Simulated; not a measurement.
# InBiTe3 (model structure) sheet: optical absorption, part 2 of 2

A sheet has no bulk dielectric constant, so the results for InBiTe3 (model structure) are given per area. The cell was made here by substitution or stacking, whether or not such a phase is known.

DFT, PBE, plane-wave PAW, default files, scalar-relativistic, independent-particle optical response without local fields.

So far: The structure; Relaxation.

## Step 3: Ground state and bands

The self-consistent density comes first; it also tells whether there is a gap, which decides the occupations and the need for a Drude term.

This step: DFT, PBE, plane-wave PAW, default files, scalar-relativistic, ground state.

Contents of input.yaml:

```yaml
crystal:
  lattice:
    - [4.3671404055, -2.8e-09, 0.0]
    - [2.1835702052, 3.7820545316, 0.0]
    - [0.0, 0.0, 38.2152831058]
  atoms:
    - { symbol: Bi, position: [0.3333333333, 0.3333333333, 0.2480727594] }
    - { symbol: Te, position: [0.0, 0.0, 0.3027984767] }
    - { symbol: Te, position: [0.6666666667, 0.6666666667, 0.2023360252] }
    - { symbol: Te, position: [0.3333333333, 0.3333333333, 0.392547604] }
    - { symbol: In, position: [0.6666666667, 0.6666666667, 0.3542430479] }
  periodic: [true, true, false]
kpoints:
  mp_grid: { grid: [7, 7, 1] }
  band_path:
    path:
      - [0.0, 0.0, 0.0]
      - [0.0, -0.5, 0.0]
      - [0.33333333, -0.33333333, 0.0]
      - [0.0, 0.0, 0.0]
    npoints: 20
scf:
  occupations: { method: fermi_dirac, width: 0.05 }
  n_extra_bands: 9
hamiltonian:
  xc: pbe
  pseudopotentials: { kind: paw }
output:
  forces: true
  stress: true
  populations: true
  write_bands: true
```

The run is started by

```sh
$ dft run input.yaml --threads 4 --pin off --max-ram 8192MiB --backend cpu --events-out ev --progress --plain --runs-dir out
```

Numbers of over 12 decimals in the logs are rounded to 6 here.

The log of the run:

```text
[...]
Crystal: 5 atoms, lattice volume = 631.193 Å³
Basis set: ecut = 420 eV, 12433 PW (Γ), exchange–correlation on 60×60×512 points (8 copies of the dense FFT grid, shifted against one another)
Bands: 47, of which v1, the nominal top of the filled ones, is band 38 counted from 1 (37 counted from 0)
Symmetry: 6 space group operations
[...]
k-points: 8 of 49 (time reversal used)
[...]
SCF iter   1: F=—  HF=-38935.425058 eV  |F-HF|=—  |Δ(HF+E_count)|=         —  Δρ=7.50e-4  dr2=1.29e-2  ethr=1.77e-3  ⟨swp⟩=16.0  Hψ=2359  notcnv=0  defer=9
[...]
SCF iter  11: F=-38935.426012 eV  HF=-38935.426013 eV  |F-HF|=6.52e-9  |Δ(HF+E_count)|=   1.58e-9  Δρ=1.27e-6  dr2=1.89e-8  ethr=1.32e-10  ⟨swp⟩=20.8  Hψ=1945  notcnv=0
SCF 1 converged in 11 iterations: F = -38935.426012 eV  dr2 = 1.89e-8
[...]
NSCF: frozen V_eff on 61 k-points
SCF converged after 11 iterations
Free energy (F): -38935.426012 eV
[...]
Internal energy: -38935.425817 eV  (E = F + TS)
E sigma→0 (E₀):  -38935.425915 eV
Entropy (-TS):   -0.000196 eV (-0.039 meV/atom)
Fermi energy:    -5.073508 eV
[...]
--- Forces (eV/Å), atoms counted from 1 ---
  atom   1  Bi    -0.00000000    -0.00000000    -0.00023623
  atom   2  Te    -0.00000000    -0.00000000     0.00149060
  atom   3  Te     0.00000000     0.00000000     0.00145733
  atom   4  Te     0.00000000     0.00000000     0.00017324
  atom   5  In     0.00000000     0.00000000    -0.00288903
  max |Σ_I F_I| component: 4.09e-6 eV/Å
--- 2D stress c σ (N/m, compression-positive) ---
       -0.001239       0.000000       0.000000
        0.000000      -0.001239       0.000000
        0.000000       0.000000       0.000000
  P = ½ c Tr σ = -0.0012 N/m
--- Band table (eV; the first three rows and the last of 8) ---
  k-point 0: bands = [... 34 lower, -5.7604, -5.7604, -5.5786, -5.5786, -4.3631, -3.4726, -3.4726, -3.4634, ... 5 higher]
  k-point 1: bands = [... 34 lower, -6.1052, -6.0591, -5.5043, -5.4729, -4.1055, -3.2142, -3.1859, -2.7804, ... 5 higher]
  k-point 2: bands = [... 34 lower, -6.5365, -6.2462, -6.0256, -5.6144, -4.1889, -3.2555, -2.7977, -2.2299, ... 5 higher]
  k-point 7: bands = [... 34 lower, -7.3968, -6.8661, -6.1444, -5.6425, -4.2944, -2.7915, -2.3013, -2.0308, ... 5 higher]
  the weakly bound empty levels are not read free of the cell's end (no_gap_told)
--- Löwdin populations: 5 sites ---
  site symbol       q [e]
     0     Bi     14.5965
     1     Te     16.1602
     2     Te     16.1485
     3     Te     15.9938
     4     In     12.9499
  spilling = 0.001990 (of n_electrons = 76.000000)
```

Elapsed: 25 s, on 4 threads of AMD EPYC 7R43, shared host; peak memory 1.7 GiB; 96 s of CPU time.

Read-outs, printed or worked out from the files:

* free energy: -38935.4260 eV
* Fermi energy: -5.074 eV
* gap by band count: 0.7465 eV
* electrons: 76
* symmetry operations: 6
* gap on the path: 0.5633 eV
* least direct gap on the path: 0.9559 eV

There is a gap, 0.56 eV on the path, so no carriers' term is needed.

Electronic bands along the path, in eV, zero at the Fermi level; v1 is the highest filled band, c1 the lowest empty one:

```
  point     v4     v3     v2     v1    c1    c2    c3    c4
      Γ  -0.69  -0.69  -0.51  -0.51  0.71  1.60  1.60  1.61
halfway  -1.35  -1.02  -0.92  -0.50  0.98  1.84  2.20  2.78
      M  -1.81  -1.55  -0.88  -0.69  0.26  1.88  2.40  2.67
halfway  -2.08  -1.84  -0.93  -0.70  0.76  2.16  2.40  3.04
      K  -2.02  -2.01  -1.23  -0.54  0.83  2.17  2.87  3.20
halfway  -1.85  -1.29  -0.71  -0.47  1.01  2.02  2.40  2.80
      Γ  -0.69  -0.69  -0.51  -0.51  0.71  1.60  1.60  1.61
```

## Step 4: Spectrum

The spectrum is a sum over vertical transitions between filled and empty bands at the fixed density, so many empty bands are needed.

This step: DFT, PBE, plane-wave PAW, default files, scalar-relativistic, independent-particle optical response without local fields.

input.yaml, the sections that differ from step 3:

```yaml
kpoints:
  mp_grid: { grid: [7, 7, 1] }
scf:
  occupations: { method: fixed }
output:
  optics:
    e_range: [0, 15]
    de: 0.05
    sigma: 0.1
    nscf_kmesh: { grid: [12, 12, 1] }
    bands: { spectra_wanted_up_to: 15 }
# crystal, hamiltonian: as in step 3
```

The log of the run:

```text
[...]
Crystal: 5 atoms, lattice volume = 631.193 Å³
Basis set: ecut = 420 eV, 12433 PW (Γ)
Bands: 46, of which v1, the nominal top of the filled ones, is band 38 counted from 1 (37 counted from 0)
Symmetry: 6 space group operations
[...]
k-points: 8 of 49 (time reversal used)
[...]
SCF iter   1: F=—  HF=-38935.429204 eV  |F-HF|=—  |Δ(HF+E_count)|=         —  Δρ=7.36e-4  dr2=1.63e-2  ethr=1.77e-3  ⟨swp⟩=7.2  Hψ=1431  notcnv=0  defer=46
[...]
SCF iter  15: F=-38935.426073 eV  HF=-38935.426073 eV  |F-HF|=5.82e-11  |Δ(HF+E_count)|=  5.82e-11  Δρ=1.02e-8  dr2=4.53e-12  ethr=1.00e-12  ⟨swp⟩=2.1  Hψ=846  notcnv=0
SCF 1 converged in 15 iterations: F = -38935.426073 eV  dr2 = 4.53e-12
[...]
output.optics: what the bands over the 154 summed would add to eps1, eps2 and the energy-loss function is held between a lower and an upper bound (6 Lanczos steps). eps1, eps2 and their loss function (loss_summed_bands) are given on every row as the summed bands alone make them. Along an axis, on a row where the two bounds hold the loss function to about 1 % of the greater of itself and 0.5 % of |1/eps|, its cell (loss_completed) is given, with the completed eps1 and eps2 that it is formed of (a cell that is left empty reads nan in the table and null in the record). The two bounds hold it so along every axis on all 301 rows up to 15.000 eV. [rest of the remark cut]
SCF converged after 15 iterations
Free energy (F): -38935.426073 eV
[...]
Internal energy: -38935.426073 eV  (E = F + TS)
E sigma→0 (E₀):  -38935.426073 eV
Fermi energy:    -5.470696 eV
[...]
--- Band table (eV; the first three rows and the last of 8) ---
  k-point 0: bands = [... 34 lower, -5.7603, -5.7603, -5.5786, -5.5786, -4.3630, -3.4725, -3.4725, -3.4634, ... 4 higher]
  k-point 1: bands = [... 34 lower, -6.1051, -6.0590, -5.5042, -5.4728, -4.1055, -3.2141, -3.1858, -2.7803, ... 4 higher]
  k-point 2: bands = [... 34 lower, -6.5364, -6.2461, -6.0255, -5.6143, -4.1888, -3.2554, -2.7976, -2.2298, ... 4 higher]
  k-point 7: bands = [... 34 lower, -7.3967, -6.8660, -6.1443, -5.6424, -4.2943, -2.7914, -2.3012, -2.0307, ... 4 higher]
  ° read free of the cell's end (the report's vacuum.weakly_bound_levels)
```

Elapsed: 3.4 min, on 4 threads; peak memory 2.8 GiB.

This step gave:

```
static polarisability along x                         : 17.59 Å
onset (0.5 % absorbance, or the direct gap if higher) : 0.9559 eV
strongest absorbance peak                             : 2.406 eV
peak absorbance                                       : 31.73 %
least direct gap on the mesh                          : 0.9559 eV
bands summed                                          : 154
spectra valid up to                                   : 22.13 eV
program's estimate of the k-sum error in Im epsilon   : 0.14 %
electrons in the f-sum                                : 42.55
```

The absorbance of the free sheet, E ∥ x or y has structure finer than the step of the table below, so its rows give means over 0.5 eV, whole bins alone (the curve runs from 0 to 15 eV). Peaks (eV: height): 1.50: 23.6, 2.40: 31.7, 6.60: 18.7.

The absorbance of the free sheet, E ∥ x or y by photon energy; means over each step:

| photon energy (eV) | absorbance of the free sheet, E ∥ x or y (%) |
| --- | --- |
| 0.5 | 1.8e-4 |
| 1.0 | 1.27 |
| 1.5 | 17.4 |
| 2.0 | 20.2 |
| 2.5 | 29.4 |
| 3.0 | 25.2 |
| 3.5 | 18.7 |
| 4.0 | 10.4 |
| 4.5 | 9.23 |
| 5.0 | 9.77 |
| 5.5 | 9.27 |
| 6.0 | 12.5 |
| 6.5 | 16.3 |
| 7.0 | 14.7 |
| 7.5 | 11.5 |
| 8.0 | 10.6 |
| 8.5 | 8.18 |
| 9.0 | 6.89 |
| 9.5 | 6.85 |
| 10.0 | 6.11 |
| 10.5 | 5.58 |
| 11.0 | 5.78 |
| 11.5 | 4.54 |
| 12.0 | 4.30 |
| 12.5 | 4.12 |
| 13.0 | 3.79 |
| 13.5 | 4.19 |
| 14.0 | 4.05 |
| 14.5 | 3.49 |

The Im polarisability per area, E ∥ x or y has structure finer than the step of the table below, so its rows give means over 0.5 eV, whole bins alone (the curve runs from 0 to 15 eV). Peaks (eV: height): 1.45: 34.7, 2.40: 32.3.

The Im polarisability per area, E ∥ x or y by photon energy; means over each step:

```csv
photon energy (eV),"Im polarisability per area, E ∥ x or y (Å)"
0.5,3.8e-4
1.0,1.87
1.5,23.2
2.0,20.5
2.5,27.8
3.0,18.4
3.5,10.6
4.0,4.73
4.5,3.57
5.0,3.42
5.5,2.93
6.0,3.76
6.5,4.76
7.0,3.94
7.5,2.74
8.0,2.36
8.5,1.66
9.0,1.30
9.5,1.22
10.0,1.03
10.5,0.888
11.0,0.879
11.5,0.652
12.0,0.589
12.5,0.541
13.0,0.477
13.5,0.509
14.0,0.475
14.5,0.393
```

Re polarisability per area, E ∥ x or y against photon energy:

photon energy (eV), Re polarisability per area, E ∥ x or y (Å) and a bar from the least value:
```
      0.0       17.6 #######################
      0.5       18.8 ########################
      1.0       25.3 ##############################
      1.5       17.0 #######################
      2.0       16.4 ######################
      2.5       -0.6 #######
      3.0       -6.9 #
      3.5       -6.7 #
      4.0       -7.9 
      4.5       -2.1 #####
      5.0       -2.8 #####
      5.5       -1.7 ######
      6.0       -1.5 ######
      6.5       -0.7 #######
      7.0       -2.8 #####
      7.5       -2.7 #####
      8.0       -2.9 #####
      8.5       -2.4 #####
      9.0       -2.1 #####
      9.5       -1.9 #####
     10.0       -1.7 ######
     10.5       -1.5 ######
     11.0       -1.5 ######
     11.5       -1.4 ######
     12.0       -1.2 ######
     12.5       -1.1 ######
     13.0       -1.0 ######
     13.5       -0.9 ######
     14.0       -0.8 ######
     14.5       -0.9 ######
     15.0       -0.8 ######
```

## Step 5: Static response with local fields

Perturbation theory gives the static response with local fields and the functional's kernel, and it needs no empty bands.

This step: DFT, PBE, plane-wave PAW, default files, scalar-relativistic, static field response by perturbation theory with local fields.

Changes to input.yaml since step 4:

```diff
@@ -19,8 +19,2 @@
   pseudopotentials: { kind: paw }
-output:
-  optics:
-    e_range: [0, 15]
-    de: 0.05
-    sigma: 0.1
-    nscf_kmesh: { grid: [12, 12, 1] }
-    bands: { spectra_wanted_up_to: 15 }
+dielectric: {}
```

The log of the run:

```text
[...]
Crystal: 5 atoms, lattice volume = 631.193 Å³
Basis set: ecut = 420 eV, 12433 PW (Γ), exchange–correlation on 60×60×512 points (8 copies of the dense FFT grid, shifted against one another)
Bands: 46, of which v1, the nominal top of the filled ones, is band 38 counted from 1 (37 counted from 0)
Symmetry: 6 space group operations
k-points: 16 of 49 (irreducible under 2 space group operations, time reversal used)
[...]
SCF iter   1: F=—  HF=-38935.429069 eV  |F-HF|=—  |Δ(HF+E_count)|=         —  Δρ=7.36e-4  dr2=1.63e-2  ethr=1.77e-3  ⟨swp⟩=7.4  Hψ=2866  notcnv=0  defer=93
[...]
SCF iter  12: F=-38935.425990 eV  HF=-38935.425990 eV  |F-HF|=8.73e-11  |Δ(HF+E_count)|=  6.98e-10  Δρ=4.85e-8  dr2=3.98e-11  ethr=1.00e-12  ⟨swp⟩=22.3  Hψ=4816  notcnv=0
SCF 1 converged in 12 iterations: F = -38935.425990 eV  dr2 = 3.98e-11
[...]
DFPT response loops at Γ: preconditioner auto → none (the input reference at scf.mixing.eps_inf says where Resta's filter doesn't serve); β = 0.50; Broyden in place of MSR1
── the response to a field inside a basis, on 10×10×1 k-points: an SCF that follows is theirs, and a resumed run solves both again ──
Bands: 39, of which v1, the nominal top of the filled ones, is band 38 counted from 1 (37 counted from 0)
k-points: 30
[...]
Eigensolver: Dense (30 Hₖ)
SCF iter   1: F=—  HF=-38935.337032 eV  |F-HF|=—  |Δ(HF+E_count)|=         —  Δρ=1.43e-4  dr2=1.99e-4  ethr=1.00e-1
[...]
SCF iter   7: F=-38935.337035 eV  HF=-38935.337035 eV  |F-HF|=1.55e-8  |Δ(HF+E_count)|=   1.32e-7  Δρ=1.72e-6  dr2=1.98e-8  ethr=2.21e-10
SCF 1 converged in 7 iterations: F = -38935.337035 eV  dr2 = 1.98e-8
[...]
SCF converged after 12 iterations
Free energy (F): -38935.425990 eV
[...]
Internal energy: -38935.425990 eV  (E = F + TS)
E sigma→0 (E₀):  -38935.425990 eV
Fermi energy:    -5.470742 eV
[...]
--- Band table (eV; the first three rows and the last of 16) ---
  k-point 0: bands = [... 34 lower, -5.7604, -5.7604, -5.5786, -5.5786, -4.3631, -3.4725, -3.4725, -3.4634, ... 4 higher]
  k-point 1: bands = [... 34 lower, -6.1051, -6.0591, -5.5043, -5.4728, -4.1055, -3.2142, -3.1858, -2.7804, ... 4 higher]
  k-point 2: bands = [... 34 lower, -6.5365, -6.2461, -6.0255, -5.6144, -4.1888, -3.2554, -2.7977, -2.2299, ... 4 higher]
  k-point 15: bands = [... 34 lower, -7.3968, -6.8661, -6.1443, -5.6425, -4.2944, -2.7915, -2.3012, -2.0308, ... 4 higher]
  ° read free of the cell's end (the report's vacuum.weakly_bound_levels)
--- Dielectric response (ions clamped): 3 representative field directions + reference, inside a basis on a mesh of 100 k-points (Σ response iterations 24) ---
  ε∞ (high-frequency dielectric tensor):
        6.417776     0.000000    -0.000000
        0.000000     6.417776    -0.000000
       -0.000000    -0.000000     1.251696
  α∞ (the layer's polarisability for a field applied outside it; Å, Gaussian; ε∞ is over the cell's 38.215 Å):
       16.475868     0.000000    -0.000000
        0.000000    16.475868    -0.000000
       -0.000000    -0.000000     0.765427
  Born effective charges Z* (e; rows j = field, columns β = displacement):
    site 0:
         6.03347    0.00000   -0.00000
         0.00000    6.03347   -0.00000
        -0.00000   -0.00000    0.15843
    site 1:
        -4.98629   -0.00000    0.00000
        -0.00000   -4.98629    0.00000
        -0.00000   -0.00000   -0.22001
    site 2:
        -3.88275   -0.00000    0.00000
        -0.00000   -3.88275    0.00000
         0.00000    0.00000   -0.07014
    site 3:
        -2.37327   -0.00000    0.00000
        -0.00000   -2.37327   -0.00000
        -0.00000   -0.00000   -0.10832
    site 4:
         5.20883    0.00000    0.00000
         0.00000    5.20883    0.00000
         0.00000    0.00000    0.24004
  Z* charge neutrality: 2.770e-2 e pre-enforcement
  solved inside a basis spanned on kpoints, on 10×10×1 k-points transformed towards the longest dipole: ε∞ is read to err by 5.3e-2, Z* by 7.7e-2 e (field_mesh: kpoints solves on kpoints); Z* is corrected for what the basis lacks
```

The job ended after 2.2 min (4 threads; peak memory 3.1 GiB; 8.4 min of CPU time).

Read-outs, printed or worked out from the files:

| Item | Value |
| --- | --- |
| static polarisability along x | 16.48 Å |

Polarisability per area with local fields (Å):

```
16.48  0.00  0.00
 0.00 16.48  0.00
 0.00  0.00  0.77
```

Diagonal elements. Born, by row:

```csv
atom,Z*xx (e),Z*yy (e),Z*zz (e)
Bi1,6.033,6.033,0.158
Te2,-4.986,-4.986,-0.22
Te3,-3.883,-3.883,-0.07
Te4,-2.373,-2.373,-0.108
In5,5.209,5.209,0.24
```

The principal values of the polarisability per area with local fields are 0.77, 16.48 and 16.48 Å.

## Step 6: What came out

```
gap on the path                                                   : 0.563 eV
least direct gap on the path                                      : 0.956 eV
static polarisability along x                                     : 17.6 Å
onset (0.5 % absorbance, or the direct gap if higher)             : 0.956 eV
strongest absorbance peak                                         : 2.41 eV
peak absorbance                                                   : 31.7 %
static polarisability along x (static response with local fields) : 16.5 Å
```

At this level (PBE, independent particles) the InBiTe3 sheet has a static in-plane polarisability of 17.59 Å (16.48 Å with local fields) and absorbs 27.2 % of green light at normal incidence. The gap is indirect (0.56 eV), so absorption without phonons can begin only at the direct gap of 0.96 eV. Lines 0.1 eV wide carry a tail of absorption under the direct gap, past the threshold already at 0.91 eV. In the base run the highest peak of the absorbance is 31.7 % of normally incident light, at 2.41 eV (E ∥ x, up to 15 eV). With local fields and the functional's kernel the static response is 16.5 against 17.6 for independent particles (-6 %). In the base spectrum excitons and phonon-assisted transitions are missing, and so are local fields; PBE gaps are as a rule too small, which pulls the onset down and the polarisability up, while the missing spin-orbit coupling works the other way with such heavy atoms. In the base run ε includes the program's bounded estimate of what the bands above those summed add. Spin-orbit coupling is left out although heavy atoms are present. In the base run the cell is 38.2 Å high, and the in-plane polarisability is (ε − 1) times that height over 4π; a run in another cell uses its own height.

[Logs are printed without paths, hosts, clocks, repeated set-up lines and the standing remarks that a program may print on its own settings, such as how far it seeks lower states.]

[Hosts, paths, dates, database ids (printed as entryN), source tags and the programs' standing remarks are cut or masked in the printed files.]
